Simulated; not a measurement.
# In_Al (−1) in a 72-atom cell of AlN (P6_3mc), part 2 of 3

Wanted: the geometry of In_Al at charge −1 in AlN (P6_3mc), and the states that it brings. We take a cell of 72 host atoms with 1 Al taken out and 1 In put in.

Plane-wave PAW DFT, r2SCAN and HSE06; relaxation and single points of a defect supercell at fixed charge in a uniform background.

So far: The starting structure; Relaxing the atoms, r2SCAN.

### Step 3. Relaxing the atoms, HSE06

Level of this step: plane-wave PAW DFT, HSE06; relaxation of all atoms of a supercell at fixed charge in a uniform background; PAW set soft_1.

A change of functional changes the forces, most of all where a carrier localises, so the structure is relaxed again under HSE06.

qm1_M1.hrelax/input.yaml

```yaml
crystal:
  checkpoint: "../qm1_M1.relax.run"
  host: checkpoint
total_charge: -1
basis:
  ecutwfc: 420
  xc_grid: 2
hamiltonian:
  xc: hse06
  pseudopotentials: { kind: paw, paw: { folder: soft_1 } }
kpoints:
  mp_grid: { grid: [1, 1, 1], shift: [0.25, 0.25, 0.25] }
magnetization:
  spin_polarized: true
  initial_magnetization: 1
  spin_locking: { lock_magnetization: hard }
scf:
  occupations: { method: fixed }
  max_iter: 100
output:
  forces: true
  charged_corrections:
    epsilon: [4.49, 4.49, 4.72]
    static_epsilon: [8.15, 8.15, 9.65]
    defect_position: [0.444444, 0.555556, 0.499602]
relax:
  f_tol: 0.03
  max_steps: 40
  escape_saddle: false
checkpoint:
  write: "../qm1_M1.hrelax.run"
  compress: false
  write_wavefunctions: true
  write_every: 100000
```

Started as:

```sh
dft run input.yaml --threads 8 --pin off --max-ram 18841MiB --backend cpu --events-out ev --progress --plain --runs-dir out
```

Numbers of over 12 decimals in the logs are rounded to 6 here.

What it wrote:

```text
[...]
Warning: kpoints.mp_grid.shift: disabling space-group detection — at a shift other than 0 and half a step a hybrid functional's run that is held to the crystal's symmetry can end above its lowest state, and by default nothing tells of it, so the full k-mesh [...]
crystal.checkpoint: the structure is that of <dir>, a `relax` run, at its step 15: its result, under r2scan at a charge of -1 e; 72 atoms read, 0 with a starting moment; this deck's functional is hse06; no density is read with it (checkpoint.read); [...]
exact exchange: scf.exx.singularity resolves to wigner_seitz, which cuts the screened interaction at the faces of the exchange supercell's Wigner-Seitz cell, so that each pair interacts once, at the shortest of its separations (the periodic images that this [...]
[...]
davidson cushion auto → on  (no smearing: the cushion is to keep the highest requested band from converging to the state above it; pin scf.eigensolver.cushion to override)
Crystal: 72 atoms, lattice volume = 748.907 Å³
Basis set: ecut = 420 eV, 14685 PW (Γ), exchange–correlation on 128×128×144 points (8 copies of the dense FFT grid, shifted against one another)
Bands: 222, of which v1, the nominal top of the filled ones, is band 150 counted from 1 (149 counted from 0)
Symmetry: 1 space group operations
k-points: 1
[...]
Starting moments: Σ|m| = 1 μB on 72 of 72 sites
[...]
SCF iter  13: F=-38318.359160 eV  HF=-38318.359160 eV  |F-HF|=1.79e-8  |Δ(HF+E_count)|=   2.82e-7  Δρ=2.55e-6 (↑2.55e-6 ↓2.20e-6)  dr2=8.98e-8  dr2_m=2.69e-8  M=1.000 μB ∫|m|=1.076 μB  ethr=1.72e-10  ⟨swp⟩=4.0  Hψ=1351  notcnv=0
SCF 1 converged in 13 iterations: F = -38318.359160 eV  dr2 = 8.98e-8
[...]
Starting moments: Σ|m| = 1 μB on 72 of 72 sites; this step starts from the density that it was given
[...]
Exchange kernel: α = 0.2500, screened, ω = 0.2079 Å⁻¹, Wigner–Seitz truncation, v(0) = 858.6100 eV·Å³, q-mesh 1×1×1, nearest image of the exchange supercell L = 9.32 Å, pair-density grid 45×45×48, without the augmentation charges, whose exchange is taken in [...]
Frozen-core exchange: fock
[...]
SCF iter   6: F=-38338.894361 eV  HF=-38338.894371 eV  |F-HF|=1.00e-5  |Δ(HF+E_count)|=   3.44e-5  Δρ=2.75e-5 (↑2.75e-5 ↓2.49e-5)  dr2=1.41e-5  dr2_m=1.10e-6  M=1.000 μB ∫|m|=1.118 μB  ethr=3.49e-8  ⟨swp⟩=4.0  Hψ=1079  notcnv=0
SCF 2 stopped early in 6 iterations: F = -38338.894361 eV  dr2 = 1.41e-5
  Residual-converged pass: ⟨swp⟩=3.5  Hψ=1134  notcnv=0  max |occ|·‖R‖ = 5.7e-6 eV (tolerance 6.7e-6 eV)  dr2=1.37e-5  dr2_m=1.12e-6  dr2_onsite=1.02e-6  max |Δocc| = 0.0e0
hybrid outer 1: dexx = +1.125e-1 eV, tail = 7.94e-5 eV
SCF iter   1: F=—  HF=-38338.893683 eV  |F-HF|=—  |Δ(HF+E_count)|=         —  Δρ=1.65e-5 (↑1.48e-5 ↓1.65e-5)  dr2=6.31e-6  dr2_m=3.26e-7  M=1.000 μB ∫|m|=1.118 μB  β_m=0.30  ethr=1.33e-7  ⟨swp⟩=4.0  Hψ=1007  notcnv=0
[...]
SCF iter   5: F=-38338.893684 eV  HF=-38338.893684 eV  |F-HF|=7.36e-8  |Δ(HF+E_count)|=   4.76e-8  Δρ=2.11e-6 (↑1.75e-6 ↓2.11e-6)  dr2=9.35e-8  dr2_m=6.77e-9  M=1.000 μB ∫|m|=1.118 μB  ethr=5.08e-11  ⟨swp⟩=6.0  Hψ=1482  notcnv=0  defer=2
SCF 3 converged in 5 iterations: F = -38338.893684 eV  dr2 = 9.35e-8
[...]
hybrid outer 2: dexx = +2.113e-6 eV, tail = 2.15e-7 eV, Δε = 1.18e-3 eV (about 7.14e-5 eV left of the loop's levels), ΔF = 7.30e-3 eV/Å (tail 8.55e-4)
this state was not tested for a lower state beside it, because the functional holds exact exchange (a hybrid, or Hartree-Fock), whose exchange loop this test does not read (fock_operator); [...]
relax step   1: F+E_penalty+E_count = -38338.89368361 eV  Δ(F+E_penalty+E_count) = +0.000e0 eV  max|allowed force component| = 8.044e-2 eV/Å  Δτ_max = 0.0000 Å  (24 SCF iters, accepted)
[...]
SCF iter   5: F=-38338.894763 eV  HF=-38338.894763 eV  |F-HF|=6.55e-8  |Δ(HF+E_count)|=   2.33e-7  Δρ=9.36e-6 (↑9.36e-6 ↓8.76e-6)  dr2=6.54e-7  dr2_m=2.92e-7  M=1.000 μB ∫|m|=1.117 μB  ethr=1.79e-9  ⟨swp⟩=5.0  Hψ=1206  notcnv=0
SCF 4 stopped early in 5 iterations: F = -38338.894763 eV  dr2 = 6.54e-7
[...]
hybrid outer 1: dexx = +3.000e-3 eV, tail = 5.35e-6 eV
SCF iter   1: F=—  HF=-38338.894739 eV  |F-HF|=—  |Δ(HF+E_count)|=         —  Δρ=5.67e-6 (↑5.67e-6 ↓5.01e-6)  dr2=7.63e-7  dr2_m=4.74e-8  M=1.000 μB ∫|m|=1.117 μB  β_m=0.30  ethr=8.95e-9  ⟨swp⟩=4.0  Hψ=1001  notcnv=0
[...]
SCF iter   3: F=-38338.894739 eV  HF=-38338.894739 eV  |F-HF|=1.01e-8  |Δ(HF+E_count)|=   3.44e-9  Δρ=1.46e-6 (↑1.36e-6 ↓1.46e-6)  dr2=2.28e-8  dr2_m=9.40e-9  M=1.000 μB ∫|m|=1.117 μB  ethr=6.04e-11  ⟨swp⟩=6.0  Hψ=1259  notcnv=0
SCF 5 converged in 3 iterations: F = -38338.894739 eV  dr2 = 2.28e-8
[...]
relax step   2: F+E_penalty+E_count = -38338.89473917 eV  Δ(F+E_penalty+E_count) = -1.056e-3 eV  max|allowed force component| = 2.701e-2 eV/Å  Δτ_max = 0.0041 Å  (8 SCF iters, accepted)
hybrid SCF converged: 2 outer / 8 inner (+0 warm-up), last move |dexx| = 1.09e-7 eV, tail = 7.47e-8 eV
Magnetization: 1.0000 μB (150.0000 up, 149.0000 down)
Absolute magnetization: 1.1258 μB (∫|ρ↑−ρ↓|, with the PAW one-centre terms)
[...]
Per-site moments (μB) at R_I (Å): [(4.463458634983137e-5, 0.774426), (0.000131893, 0.751266), (0.000973704, 0.777194), [... 69 left out ...]
Free energy (F): -38338.894739 eV
[...]
Internal energy: -38338.894739 eV  (E = F + TS)
E sigma→0 (E₀):  -38338.894739 eV
Fermi energy:    11.231839 (↑ 11.231839, ↓ 6.541045) eV
[...]
--- Forces (eV/Å), atoms counted from 1 ---
  atom   1  Al     0.00057826     0.00095961    -0.00301568
  atom   2  Al    -0.00276653    -0.01047640    -0.00045643
  [... 7 atoms left out ...]
  atom  10  Al    -0.02279354    -0.01586357    -0.00133066
  atom  11  N      0.00370767     0.02475991     0.00742161
  [... 21 atoms left out ...]
  atom  33  Al     0.00201402    -0.00105001    -0.01479207
  atom  34  In    -0.00125034     0.00188830    -0.00337528
  atom  35  N     -0.01007517     0.00619785     0.00676667
  atom  36  N      0.00255887    -0.00117564     0.00317924
  [... 3 atoms left out ...]
  atom  40  N      0.01131902    -0.00757409     0.01257037
  [... 1 atom left out ...]
  atom  42  Al     0.00058703     0.02701555     0.00011304
  atom  43  N     -0.01893697    -0.01686438     0.00824675
  [... 14 atoms left out ...]
  atom  58  Al     0.00777704    -0.00076888    -0.00117780
  [... 14 atoms left out ...]
  max |Σ_I F_I| component: 8.49e-4 eV/Å
[...]
--- Band table (eV) ---
[...]
guard bands above this table: 21 of the run's 222 bands. The solve was not asked for them (output.publish_guard_bands: true or output.eigenvalues: true publishes all)
--- Relaxed structure (2 steps of the walk, 2 accepted, 0 SCFs on fresh bases) ---
  F+E_penalty+E_count = -38338.89473917 eV   max|allowed force component| = 2.701e-2 eV/Å
  atoms:
    - { symbol: Al, position: [0.221752, 0.110253, 0.249285] }
    - { symbol: Al, position: [0.107361, 0.218739, 0.497848] }
    [... 7 atoms left out ...]
    - { symbol: Al, position: [0.115285, 0.556058, 0.499624] }
    - { symbol: N, position: [0.189689, 0.423286, 0.422891] }
    [... 21 atoms left out ...]
    - { symbol: Al, position: [0.555422, 0.444247, 0.247642] }
    - { symbol: In, position: [0.434534, 0.565335, 0.504978] }
    - { symbol: N, position: [0.560644, 0.439076, 0.436007] }
    - { symbol: N, position: [0.444226, 0.555492, 0.187052] }
    [... 3 atoms left out ...]
    - { symbol: N, position: [0.447245, 0.552088, 0.726463] }
    [... 1 atom left out ...]
    - { symbol: Al, position: [0.443758, 0.884477, 0.499665] }
    - { symbol: N, position: [0.576584, 0.810208, 0.422752] }
    [... 14 atoms left out ...]
    - { symbol: Al, position: [0.777568, 0.554593, 0.499040] }
    [... 14 atoms left out ...]
```

Wall time 4.1 min (8 threads of Arm Neoverse V2, shared host); peak memory 3.2 GiB; 31 min of CPU time.

Hardly anything moved in the relaxation; the energy changed by under 0.2 meV an atom.

The largest force component ends at 0.0270 eV/Å, within the tolerance of 0.03 eV/Å. The energy fell by 0.00 eV.

Neighbours of In34 at the end:

```
atom  distance (Å)
 N11         2.146
 N43         2.147
 N35         2.150
 N40         2.215
Al42         2.933
Al10         2.933
Al45         3.029
Al13         3.031
```

### Step 4. Single point on the relaxed structure

This run also reports how far each state near the gap is spread, and the spin density at the nuclei.

qm1_M1.hyb/input.yaml

```yaml
crystal:
  checkpoint: "../qm1_M1.hrelax.run"
  host: checkpoint
total_charge: -1
basis:
  ecutwfc: 420
  xc_grid: 2
hamiltonian:
  xc: hse06
  pseudopotentials: { kind: paw, paw: { folder: soft_1 } }
kpoints:
  mp_grid: { grid: [1, 1, 1], shift: [0.25, 0.25, 0.25] }
magnetization:
  spin_polarized: true
  initial_magnetization: 1
  spin_locking: { lock_magnetization: hard }
scf:
  occupations: { method: fixed }
  max_iter: 100
output:
  forces: true
  charged_corrections:
    epsilon: [4.49, 4.49, 4.72]
    static_epsilon: [8.15, 8.15, 9.65]
    defect_position: [0.444444, 0.555556, 0.499602]
  eigenvalues: true
  eigenstates: { localisation: true }
  populations: true
  efg: {}
  write_density: true
  write_potential: true
  volumetric_format: npy
checkpoint:
  read: "../qm1_M1.hrelax.run"
  write: "../qm1_M1.hyb.run"
  compress: false
  write_wavefunctions: false
  write_every: 100000
```

What it wrote:

```text
[...]
In: output.efg is read without spin–orbit coupling, which moves field gradients at and beside such atoms by some per cent and up to a factor of two; PAW files take it under magnetization.noncollinear and magnetization.spin_orbit
[...]
Crystal: 72 atoms, lattice volume = 748.907 Å³
Basis set: ecut = 420 eV, 14685 PW (Γ), exchange–correlation on 128×128×144 points (8 copies of the dense FFT grid, shifted against one another)
Bands: 222, of which v1, the nominal top of the filled ones, is band 150 counted from 1 (149 counted from 0)
Symmetry: 1 space group operations
k-points: 1
[...]
Stability of the state it starts from, as read at its close in the collinear treatment: not read, because the functional holds exact exchange (a hybrid, or Hartree-Fock), whose exchange loop this test does not read (fock_operator); its run was given moments
[...]
Frozen-core exchange: fock
[...]
atom  58  Al V_zz =    +0.921244   η = 0.5538   by run symmetry: not_imposed
[...]
F Makov-Payne    = n/a  (the rows are of the electrons' constant alone; dft place-levels tells what screens the charge)
[...]
--- Band table (eV) ---
[...]
--- Löwdin populations: 72 sites ---
  site symbol       q [e]    m [muB]
     0     Al      1.8909     0.0004
     1     Al      1.8987     0.0024
  [... 7 atoms left out ...]
     9     Al      1.9454     0.0663
    10      N      6.0459     0.1208
  [... 14 atoms left out ...]
    25     Al      1.8977     0.0024
  [... 6 atoms left out ...]
    32     Al      1.8950     0.0027
    33     In     12.2204     0.2424
    34      N      6.0251    -0.0052
  [... 4 atoms left out ...]
    39      N      6.0485     0.1285
  [... 1 atom left out ...]
    41     Al      1.9455     0.0661
    42      N      6.0458     0.1212
  [... 14 atoms left out ...]
    57     Al      1.8980     0.0027
  [... 14 atoms left out ...]
  spilling = 0.008294 (of n_electrons = 299.000000)
[key lines of the parts left out:]
Magnetization: 1.0000 μB (150.0000 up, 149.0000 down)
Free energy (F): -38338.894739 eV
Fermi energy:    11.231852 (↑ 11.231852, ↓ 6.541036) eV
```

It took 1.8 min on 8 threads; peak memory 3 GiB; 13 min of CPU time.

In the SCF lines HF is the Harris–Foulkes energy and dr2 the Hartree energy of the density residual, in eV; the loop may stop once dr2 is under the threshold and the program's other checks hold. Hψ counts applications of the Hamiltonian.

States next to the filling edge at the first k-point, on the run's own zero (eigenstates.tsv). The participation number counts the atoms that a state is spread over, of 72; bands count from 0.

```
spin  band  energy (eV)  occupation  participation  largest share on  share
down   143        6.015        1.00           28.8               N36   0.11
down   144        6.043        1.00           36.7               N43   0.07
down   145        6.078        1.00           36.0               N11   0.06
down   146        6.225        1.00           24.8               N11   0.13
down   147        6.459        1.00           10.1               N35   0.22
down   148        6.541        1.00           10.3               N40   0.27
down   149       12.658        0.00           15.1              In34   0.19
down   150       13.050        0.00           62.3              In34   0.03
down   151       13.184        0.00           62.4              Al29   0.03
down   152       13.315        0.00           62.7               Al1   0.03
down   153       13.399        0.00           63.3              In34   0.04
  up   144        5.981        1.00           26.9               N43   0.10
  up   145        6.050        1.00           39.4               N23   0.04
  up   146        6.145        1.00           37.6               N11   0.06
  up   147        6.352        1.00           16.3               N43   0.14
  up   148        6.384        1.00           15.9               N40   0.15
  up   149       11.232        1.00           10.0              In34   0.23
  up   150       12.968        0.00           53.1              In34   0.05
  up   151       13.097        0.00           51.2              In34   0.07
  up   152       13.253        0.00           64.0              In34   0.03
  up   153       13.302        0.00           60.2              In34   0.05
  up   154       13.410        0.00           64.2              Al22   0.03
```

Under HSE06 at one point at (¼, ¼, ¼), the highest filled state is spin up, spread over 10 of 72 atoms, and the lowest empty one, 1.43 eV above it, is spin down, spread over 15 of 72 atoms.

Löwdin populations of the atoms near the centre, and their excess over far atoms of the same element, which can also hold differences between inequivalent host sites (the log counts sites from 0):

```
atom  distance from the centre (Å)  electrons  excess
In34                          0.17     12.220       -
 N35                          1.98      6.025  -0.032
 N43                          2.19      6.046  -0.011
 N11                          2.19      6.046  -0.011
 N40                          2.26      6.048  -0.008
Al42                          3.07      1.946   0.053
Al10                          3.07      1.945   0.053
Al33                          3.08      1.895   0.002
```

The largest moments in the atoms' spheres: N40 0.10, N43 0.09, N11 0.09, In34 0.05, N19 0.02, N48 0.02 μB.

Isotropic hyperfine couplings from the contact spin densities (Fermi contact term with core polarisation, no dipolar part), the largest:

```
atom  isotope  distance from the centre (Å)  contact spin density (e/Å³)  A (MHz)
In34    115In                          0.17                         23.5   3437.9
 N40      14N                          2.26                         1.40     66.8
 N43      14N                          2.19                         1.05     50.3
 N11      14N                          2.19                         1.04     49.7
Al61     27Al                          5.36                        0.129     22.3
Al29     27Al                          5.36                        0.127     21.9
 N19      14N                          3.66                        0.293     14.0
 N48      14N                          3.66                        0.281     13.4
 N16      14N                          3.66                        0.274     13.1
Al18     27Al                          5.38                       0.0553      9.6
```

[end of part 2 of 3]

[Logs are printed without paths, hosts, clocks, repeated set-up lines and the standing remarks that a program may print on its own settings, such as how far it seeks lower states.]

[Hosts, paths, dates, database ids (printed as entryN), source tags and the programs' standing remarks are cut or masked in the printed files.]

[A defect's name tells the site on which it was built; relaxed atoms can leave that site.]

[For some hosts the program warned that the k-mesh of the response run may be too coarse for force constants and the static dielectric constant; such warnings are not shown here.]
